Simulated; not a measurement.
Computed results, one entry a study.

```xyz
3
Lattice="4.145 0.000 0.000 -2.073 3.590 0.000 0.000 0.000 5.109" Properties=species:S:1:pos:R:3 pbc="T T T" subject="Te2Au (P-3m1): Migdal–Eliashberg transition temperature" method="DFT PBEsol, scalar-relativistic, plane waves, PAW" program="unnamed code" settings_of_one_run="cutoff 420 eV, 6×6×4 k-mesh, Methfessel-Paxton occupations, smearing width 0.2 eV, 12×12×8 scattering mesh, 3×3×2 q-mesh" cost="6 runs, 15 min in all on 4 threads of Arm Neoverse V2, shared host (the runs of this entry)" notes="In doubt: the program doubts the meshes or the phonons of the coupling sums (in some of the runs), which bears on λ, Tc and transport values. The program’s warnings: eigensolver not converged and vibrations at or below zero. The resistivity is not converged: the component that moves most changes by 49 % between the two finest meshes at 300 K. No spin–orbit coupling, which matters for Au. By the run’s own test λ is not converged in the fine mesh: it moves by 32 % between the two finest. The run’s transport test calls it not converged in the mesh; ρ(300 K) moves by 49 % in the component that moves most. These meshes are coarse. μ* is a typed number, phonons are harmonic, and spin fluctuations are left out; at μ* = 0.13 McMillan’s formula turns 1 % in λ into about 2.9 % in Tc." meshes="q 3×3×2, k 6×6×4, scattering 12×12×8" coupling_constant_lambda="0.698" log_mean_phonon_energy_omega_log="8.18 meV" allen_dynes_tc_at_mu_star_0p1="3.39 K" allen_dynes_tc_at_mu_star_0p13="2.59 K" anisotropic_eliashberg_tc_at_mu_star_0p1="4.28 K" anisotropic_eliashberg_tc_at_mu_star_0p13="3.32 K"
Te    2.073    1.197    1.479
Te    0.000    2.393    3.629
Au    0.000    0.000    0.000
```

[Logs are printed without paths, hosts, clocks, repeated set-up lines and the standing remarks that a program may print on its own settings, such as how far it seeks lower states.]

[Hosts, paths, dates, database ids (printed as entryN), source tags and the programs' standing remarks are cut or masked in the printed files.]
